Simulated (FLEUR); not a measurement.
# Sm2SeO2: parallel and opposed starts

A self-consistent run ends on one state, which hangs on the start. Several orders of Sm2SeO2 are started in FLEUR and their energies compared.

Program: FLEUR MaX-R8.1. Level of theory: PBE with U = 6.7 eV, J = 0.7 eV on Sm f; all-electron FLAPW, Dirac cores, scalar-relativistic bands. Results are calculated unless marked as measured.

### Step 1. The starting structure

The structure is trigonal, space group P-3m1 (No. 164). The conventional cell has a = 3.916 Å, b = 3.916 Å, c = 6.912 Å, α = 90.00°, β = 90.00°, γ = 120.00°. Nearest to Sm lie 4 O at 2.28 to 2.34 Å and 3 Se at 3.02 Å. Se has 6 Sm at 3.02 Å nearest. O has 4 Sm at 2.28 to 2.34 Å nearest. Farther neighbours and most contacts between anions are not listed.

As a file:

```
Sm Se O
1.0
     3.91600    0.00000    0.00000
    -1.95800    3.39136    0.00000
     0.00000    0.00000    6.91200
Sm Se O
2 1 2
Direct
  0.33333 0.66667 0.29000
  0.66667 0.33333 0.71000
  0.00000 0.00000 0.00000
  0.33333 0.66667 0.62000
  0.66667 0.33333 0.38000
```

### Step 2. Order 1, typed as ferro ++

The parallel start comes first: it shows whether parallel moments hold. The U counters the self-interaction that shrinks the moments of a localised shell.

The file n_mmp_mat seeds the f occupations with whole cubic orbitals by Hund's first rule, so that the U acts from the first pass. inpgen writes inp.xml from crystal.txt; cutoffs, mixing, functional, smearing and local orbitals are then set in the file. The k list default-1 (kpts.xml, not shown) is a Γ-centred 6×6×6 mesh; where the ranks do not divide the number of points, some are split in two of half the weight.

File inp.xml:

```
<?xml version="1.0" encoding="UTF-8" standalone="no"?>
<fleurInput fleurInputVersion="0.39">
   <comment>
      Sm2SeO2
   </comment>
   <calculationSetup>
      <cutoffs Kmax="3.95" Gmax="11.9" GmaxXC="11.9" numbands="0"/>
      <scfLoop itmax="130" minDistance="0.0001" maxIterBroyd="15" imix="Anderson" alpha="0.05" precondParam="0.0" spinf="2.0" sdNocoIR="T"/>
      <coreElectrons ctail="T" frcor="F" kcrel="0" coretail_lmax="0"/>
      <xcFunctional name="pbe" relativisticCorrections="F"/>
      <magnetism jspins="2"/>
      <soc l_soc="F" theta="0.0" phi="0.0" spav="F"/>
      <expertModes spex="0" secvar="F"/>
      <geometryOptimization l_f="F" forcealpha="1.0" forcemix="BFGS" epsdisp="0.00001" epsforce="0.00001"/>
      <ldaU l_linMix="F" mixParam="0.05" spinf="1.0"/>
   </calculationSetup>
   <cell>
      <bzIntegration valenceElectrons="60.0" mode="hist" fermiSmearingEnergy="0.00183747">
         <kPointListSelection listName="default-1"/>
         <xi:include xmlns:xi="http://www.w3.org/2001/XInclude" href="kpts.xml"> </xi:include>
      </bzIntegration>
      <xi:include xmlns:xi="http://www.w3.org/2001/XInclude" href="sym.xml"> </xi:include>
      <bulkLattice scale="1.0">
         <bravaisMatrix>
            <row-1>    7.4001675039147026     0.0000000000000000     0.0000000000000000</row-1>
            <row-2>   -3.7000837519667997     6.4087330506479416     0.0000000000000000</row-2>
            <row-3>    0.0000000000000000     0.0000000000000000    13.0617869732351988</row-3>
         </bravaisMatrix>
      </bulkLattice>
   </cell>
   <atomSpecies>
      <species name="Samarium (5.002" element="Sm" atomicNumber="62">
         <mtSphere radius="2.69" gridPoints="889" logIncrement="0.015"/>
         <atomicCutoffs lmax="10" lnonsphr="8"/>
         <electronConfig flipSpins="F">
            <coreConfig>(1s1/2) (2s1/2) (2p1/2) (2p3/2) (3s1/2) (3p1/2) (3p3/2) (4s1/2) (3d3/2) (3d5/2) (4p1/2) (4p3/2) (4d3/2) (4d5/2)</coreConfig>
            <valenceConfig>(5s1/2) (5p1/2) (5p3/2) (6s1/2) (4f5/2) (4f7/2)</valenceConfig>
            <stateOccupation state="(4f5/2)" spinUp="2.0724285714286" spinDown="0.499"/>
            <stateOccupation state="(4f7/2)" spinUp="3.4285714285714" spinDown="0.0"/>
         </electronConfig>
         <energyParameters s="6" p="6" d="5" f="4"/>
         <ldaU l="3" U="6.7" J="0.7" l_amf="F"/>
         <lo type="SCLO" l="0" n="5" eDeriv="0"/>
         <lo type="SCLO" l="1" n="5" eDeriv="0"/>
      </species>
      <species name="Selenium (Se)" element="Se" atomicNumber="34">
         <mtSphere radius="2.8" gridPoints="925" logIncrement="0.014"/>
         <atomicCutoffs lmax="10" lnonsphr="8"/>
         <electronConfig flipSpins="F">
            <coreConfig>(1s1/2) (2s1/2) (2p1/2) (2p3/2) (3s1/2) (3p1/2) (3p3/2)</coreConfig>
            <valenceConfig>(4s1/2) (3d3/2) (3d5/2) (4p1/2) (4p3/2)</valenceConfig>
            <stateOccupation state="(4p1/2)" spinUp="0.666667" spinDown="0.666667"/>
            <stateOccupation state="(4p3/2)" spinUp="1.333333" spinDown="1.333333"/>
         </electronConfig>
         <energyParameters s="4" p="4" d="3" f="4"/>
      </species>
      <species name="Oxygen (O)" element="O" atomicNumber="8">
         <mtSphere radius="1.52" gridPoints="503" logIncrement="0.021"/>
         <atomicCutoffs lmax="6" lnonsphr="4"/>
         <electronConfig flipSpins="F">
            <coreConfig>(1s1/2)</coreConfig>
            <valenceConfig>(2s1/2) (2p1/2) (2p3/2)</valenceConfig>
            <stateOccupation state="(2p1/2)" spinUp="0.666667" spinDown="0.666667"/>
            <stateOccupation state="(2p3/2)" spinUp="1.333333" spinDown="1.333333"/>
         </electronConfig>
         <energyParameters s="2" p="2" d="3" f="4"/>
      </species>
   </atomSpecies>
   <atomGroups>
      <atomGroup species="Samarium (5.002">
         <relPos label="                   1">1.000/3.000 -1.000/3.000 .2900000000</relPos>
         <relPos label="                   2">-1.000/3.000 1.000/3.000 -.2900000000</relPos>
         <force calculate="T" relaxXYZ="TTT"/>
      </atomGroup>
      <atomGroup species="Selenium (Se)">
         <relPos label="                   3">.0000000000 .0000000000 .0000000000</relPos>
         <force calculate="T" relaxXYZ="TTT"/>
      </atomGroup>
      <atomGroup species="Oxygen (O)">
         <relPos label="                   4">1.000/3.000 -1.000/3.000 -.3800000000</relPos>
         <relPos label="                   5">-1.000/3.000 1.000/3.000 .3800000000</relPos>
         <force calculate="T" relaxXYZ="TTT"/>
      </atomGroup>
   </atomGroups>
   <output dos="F" band="F" slice="F">
      <bandDOS minEnergy="-.5*Htr" maxEnergy="0.5*Htr" sigma="0.015" storeEVData="T"/>
      <plotting iplot="0" polar="F">
         <plot TwoD="T" vec1="  1.0  0.0  0.0" vec2="  0.0  1.0  0.0" vec3="  0.0  0.0  1.0" zero="  0.0  0.0  0.0" file="plot"/>
      </plotting>
      <moessbauerParams electricFieldGradient="F" isomerShift="F" coreHyperfine="F" valenceHyperfine="F"/>
   </output>
</fleurInput>
```

File crystal.txt:

```
Sm2SeO2
&input film=F cartesian=F /
3.91599999999  0.00000000000  0.00000000000
-1.95800000000  3.39135548121  0.00000000000
0.00000000000  0.00000000000  6.91200000000
1.8897261246
1.0 1.0 1.0

5
62 0.33333333333  0.66666666667  0.29000000000 : 5.002
62 0.66666666667  0.33333333333  0.71000000000 : 5.002
34 0.00000000000  0.00000000000  0.00000000000
8 0.33333333333  0.66666666667  0.62000000000
8 0.66666666667  0.33333333333  0.38000000000

&kpt div1=6 div2=6 div3=6 gamma=T /
```

Started as:

```
> OMP_NUM_THREADS=1 inpgen -f crystal.txt > inpgen.log  # inp.xml is then edited as shown
> OMP_NUM_THREADS=1 mpirun -n 4 fleur_MPI > fleur.log
```

Output:

```text
Welcome to FLEUR        (www.flapw.de)
      MaX-Release 8.1          (www.max-centre.eu)

 ========== k-point set info ==========
 Selected k-point list: default-1
 k-point list type: mesh
 0 x 0 x 0
 Number of k points: 36

 ------------Calculation Setup---------------------------
 Number of MPI-tasks      :            4
 Number of PE/node        :            4
 Number of OMP-threads    :            1
 k-points in parallel     :            4
 pe's per k-point         :            1
 No of k-point loops      :            9
 Eigenvalue solver        :       lapack
 Number of basis functions:          689
 Approximate size of matrices (H+S) per k-point:         0.007 GB
 --------------------------------------------------------
 Iteration:     1   Distance:      34.22990647 me/bohr^3
 Iteration:     2   Distance:      29.59060293 me/bohr^3
 Iteration:     3   Distance:      21.11766050 me/bohr^3
 Iteration:     4   Distance:      16.37833855 me/bohr^3
 Iteration:     5   Distance:      53.90183483 me/bohr^3
 Iteration:     6   Distance:      22.56677387 me/bohr^3
 Iteration:     7   Distance:      23.26453996 me/bohr^3
 Iteration:     8   Distance:      47.27862927 me/bohr^3
 Iteration:     9   Distance:      27.36388787 me/bohr^3
 Iteration:    10   Distance:      26.52079175 me/bohr^3
[... 23 iterations left out ...]
 Iteration:    34   Distance:       0.06696864 me/bohr^3
 Iteration:    35   Distance:       0.04400196 me/bohr^3
 Iteration:    36   Distance:       0.01543754 me/bohr^3
 Iteration:    37   Distance:       0.01335507 me/bohr^3
 Iteration:    38   Distance:       0.00527534 me/bohr^3
 Iteration:    39   Distance:       0.00434730 me/bohr^3
 Iteration:    40   Distance:       0.00081454 me/bohr^3
 Iteration:    41   Distance:       0.00028266 me/bohr^3
 Iteration:    42   Distance:       0.00024083 me/bohr^3
 Iteration:    43   Distance:       0.00005882 me/bohr^3

 ********************************************************************
 Run finished successfully
 Stop message:
   all done
 ********************************************************************

--- out.xml (last complete iteration) ---
<iteration numberForCurrentRun="   43" overallNumber="   43">
         [... left out ...]
         <bandgap value="1.0980588617" units="eV"/>
         <sumValenceSingleParticleEnergies value="-18.6913195617" units="Htr"/>
         <FermiEnergy value="0.3153919449" units="Htr"/>
         <valenceDensity>
            <mtCharges spin="1">
               <mtCharge atomType="1" total="9.4084175" s="1.0484133" p="2.9429847" d="0.3679690" f="5.0334091"/>
               <mtCharge atomType="2" total="7.8420858" s="0.8948591" p="1.9278155" d="5.0080262" f="0.0078743"/>
               <mtCharge atomType="3" total="2.4429636" s="0.7577343" p="1.6817463" d="0.0029520" f="0.0004461"/>
            </mtCharges>
            <mtCharges spin="2">
               <mtCharge atomType="1" total="4.3968228" s="1.0425421" p="2.9230687" d="0.3234069" f="0.0919271"/>
               <mtCharge atomType="2" total="7.8840593" s="0.8967844" p="1.9705930" d="5.0072106" f="0.0067388"/>
               <mtCharge atomType="3" total="2.4799525" s="0.7607165" p="1.7163900" d="0.0024420" f="0.0003473"/>
            </mtCharges>
            <spinDependentCharge spin="1" total="35.0000000" interstitial="3.4551521" mtSpheres="31.5448479"/>
            <spinDependentCharge spin="2" total="25.0000000" interstitial="3.3623902" mtSpheres="21.6376098"/>
            <totalCharge value="60.0000000000"/>
         </valenceDensity>
         [... left out ...]
         <allElectronCharges>
            <spinDependentCharge spin="1" total="92.0000000" interstitial="3.4551967" mtSpheres="88.5448033"/>
            <spinDependentCharge spin="2" total="82.0000000" interstitial="3.3624416" mtSpheres="78.6375584"/>
            <totalCharge value="173.9999999735"/>
         </allElectronCharges>
         <magneticMomentsInMTSpheres units="muBohr">
            <globalMagMoment atomType="1" vec="0.00000   0.00000   5.01160"/>
            <localMagMoment atomType="1" vec="0.00000   0.00000   5.01160"/>
            <globalMagMoment atomType="2" vec="0.00000   0.00000  -0.04197"/>
            <localMagMoment atomType="2" vec="0.00000   0.00000  -0.04197"/>
            <globalMagMoment atomType="3" vec="0.00000   0.00000  -0.03699"/>
            <localMagMoment atomType="3" vec="0.00000   0.00000  -0.03699"/>
         </magneticMomentsInMTSpheres>
         <moessbauerParams unitsHFF="kG" unitsIS="e/bohr^3" unitsEFG="Htr/bohr^2">
         </moessbauerParams>
         <totalEnergy value="   -23450.5201589014" units="Htr">
            <sumOfEigenvalues value="   -14330.8090564723">
               <coreElectrons value="-14312.1177369107"/>
               <valenceElectrons value="-18.6913195617"/>
            </sumOfEigenvalues>
            <densityCoulombPotentialIntegral value="-38844.2814546008"/>
            <densityEffectivePotentialIntegral value="-39599.2932751512"/>
            <chargeDenXCDenIntegral value="-578.3927889022"/>
            <FockExchangeEnergyValence value="0.0000000000"/>
            <FockExchangeEnergyCore value="0.0000000000"/>
            <atomTypeDependentContributions atomType="1">
               <electronNucleiInteractionDifferentMTs value="25525.6489315046"/>
               <MadelungTerm value="-67.2469646709"/>
            </atomTypeDependentContributions>
            <atomTypeDependentContributions atomType="2">
               <electronNucleiInteractionDifferentMTs value="2935.2158794961"/>
               <MadelungTerm value="-8.3468325484"/>
            </atomTypeDependentContributions>
            <atomTypeDependentContributions atomType="3">
               <electronNucleiInteractionDifferentMTs value="175.0637048662"/>
               <MadelungTerm value="-8.0572551760"/>
            </atomTypeDependentContributions>
            <dftUCorrection value="-1.1087068845"/>
            <tkbTimesEntropy value="0.0000000000"/>
            <freeEnergy value="-23450.5201589014"/>
            <extrapolationTo0K value="-23450.5201589014"/>
         </totalEnergy>
         <ldaUDensityMatrix>
            <densityMatrixFor spin="1" atomType="1" uIndex="1" l="3" U="6.70000000" J="0.70000000">
               (+0.99331,+0.00000) (+0.00000,+0.00000) (+0.00000,+0.00000) (+0.00000,+0.00274) (+0.00000,+0.00000) (+0.00000,+0.00000) (+0.00027,+0.00000)
               (+0.00000,+0.00000) (+0.99547,+0.00000) (+0.00000,+0.00000) (+0.00000,+0.00000) (+0.00000,+0.01024) (+0.00000,+0.00000) (+0.00000,+0.00000)
               (+0.00000,+0.00000) (+0.00000,+0.00000) (+0.02629,+0.00000) (+0.00000,+0.00000) (+0.00000,+0.00000) (+0.00000,-0.01024) (+0.00000,+0.00000)
               (+0.00000,-0.00274) (+0.00000,+0.00000) (+0.00000,+0.00000) (+1.00327,+0.00000) (+0.00000,+0.00000) (+0.00000,+0.00000) (+0.00000,-0.00274)
               (+0.00000,+0.00000) (+0.00000,-0.01024) (+0.00000,+0.00000) (+0.00000,+0.00000) (+0.02629,+0.00000) (+0.00000,+0.00000) (+0.00000,+0.00000)
               (+0.00000,+0.00000) (+0.00000,+0.00000) (+0.00000,+0.01024) (+0.00000,+0.00000) (+0.00000,+0.00000) (+0.99547,+0.00000) (+0.00000,+0.00000)
               (+0.00027,+0.00000) (+0.00000,+0.00000) (+0.00000,+0.00000) (+0.00000,+0.00274) (+0.00000,+0.00000) (+0.00000,+0.00000) (+0.99331,+0.00000)
            </densityMatrixFor>
            <densityMatrixFor spin="2" atomType="1" uIndex="1" l="3" U="6.70000000" J="0.70000000">
               (+0.00913,+0.00000) (+0.00000,+0.00000) (+0.00000,+0.00000) (+0.00000,+0.00521) (+0.00000,+0.00000) (+0.00000,+0.00000) (+0.00319,+0.00000)
               (+0.00000,+0.00000) (+0.00876,+0.00000) (+0.00000,+0.00000) (+0.00000,+0.00000) (+0.00000,+0.00059) (+0.00000,+0.00000) (+0.00000,+0.00000)
               (+0.00000,+0.00000) (+0.00000,+0.00000) (+0.01655,+0.00000) (+0.00000,+0.00000) (+0.00000,+0.00000) (+0.00000,-0.00059) (+0.00000,+0.00000)
               (+0.00000,-0.00521) (+0.00000,+0.00000) (+0.00000,+0.00000) (+0.02304,+0.00000) (+0.00000,+0.00000) (+0.00000,+0.00000) (+0.00000,-0.00521)
               (+0.00000,+0.00000) (+0.00000,-0.00059) (+0.00000,+0.00000) (+0.00000,+0.00000) (+0.01655,+0.00000) (+0.00000,+0.00000) (+0.00000,+0.00000)
               (+0.00000,+0.00000) (+0.00000,+0.00000) (+0.00000,+0.00059) (+0.00000,+0.00000) (+0.00000,+0.00000) (+0.00876,+0.00000) (+0.00000,+0.00000)
               (+0.00319,+0.00000) (+0.00000,+0.00000) (+0.00000,+0.00000) (+0.00000,+0.00521) (+0.00000,+0.00000) (+0.00000,+0.00000) (+0.00913,+0.00000)
            </densityMatrixFor>
         </ldaUDensityMatrix>
         <ldaUDensityMatrixConvergence>
            <distance spin="1" distance="0.000002"/>
            <distance spin="2" distance="0.000000"/>
         </ldaUDensityMatrixConvergence>
         <densityConvergence units="me/bohr^3">
            <chargeDensity spin="1" distance="0.0000454920"/>
            <chargeDensity spin="2" distance="0.0000330557"/>
            <overallChargeDensity distance="0.0000535238"/>
            <spinDensity distance="0.0000588184"/>
         </densityConvergence>
      </iteration>
```

Wall time 1.7 min (4 MPI ranks of Intel Xeon 6975P-C (Granite Rapids), shared host); peak memory 0.41 GiB.

Spin moment in the muffin-tin sphere by atom:

```csv
atom,spin moment in the muffin-tin sphere (μB)
Sm1,5.01
Sm2,5.01
Se3,-0.04
O4,-0.04
O5,-0.04
```

This step gave:

| Quantity | Value |
| --- | --- |
| free energy | -638121.1617 eV |
| program's band gap on this mesh (in a metal only a level spacing) | 1.098 eV |
| magnetization | 10 μB |
| final state | ferromagnetic |

After 43 cycles the largest moment stands at 5.01 μB.

(Part 1 of 3 ends here.)

[Logs and program files are shortened in this print: banners, set-up blocks, solver, clock and traceback lines can be left out without a mark of their own.]

[Logs are printed without paths, hosts, clocks, repeated set-up lines and the standing remarks that a program may print on its own settings, such as how far it seeks lower states.]

[Hosts, paths, dates, database ids (printed as entryN), source tags and the programs' standing remarks are cut or masked in the printed files.]

[Where a cell is said to come from a database of computed structures, the database is the Materials Project.]
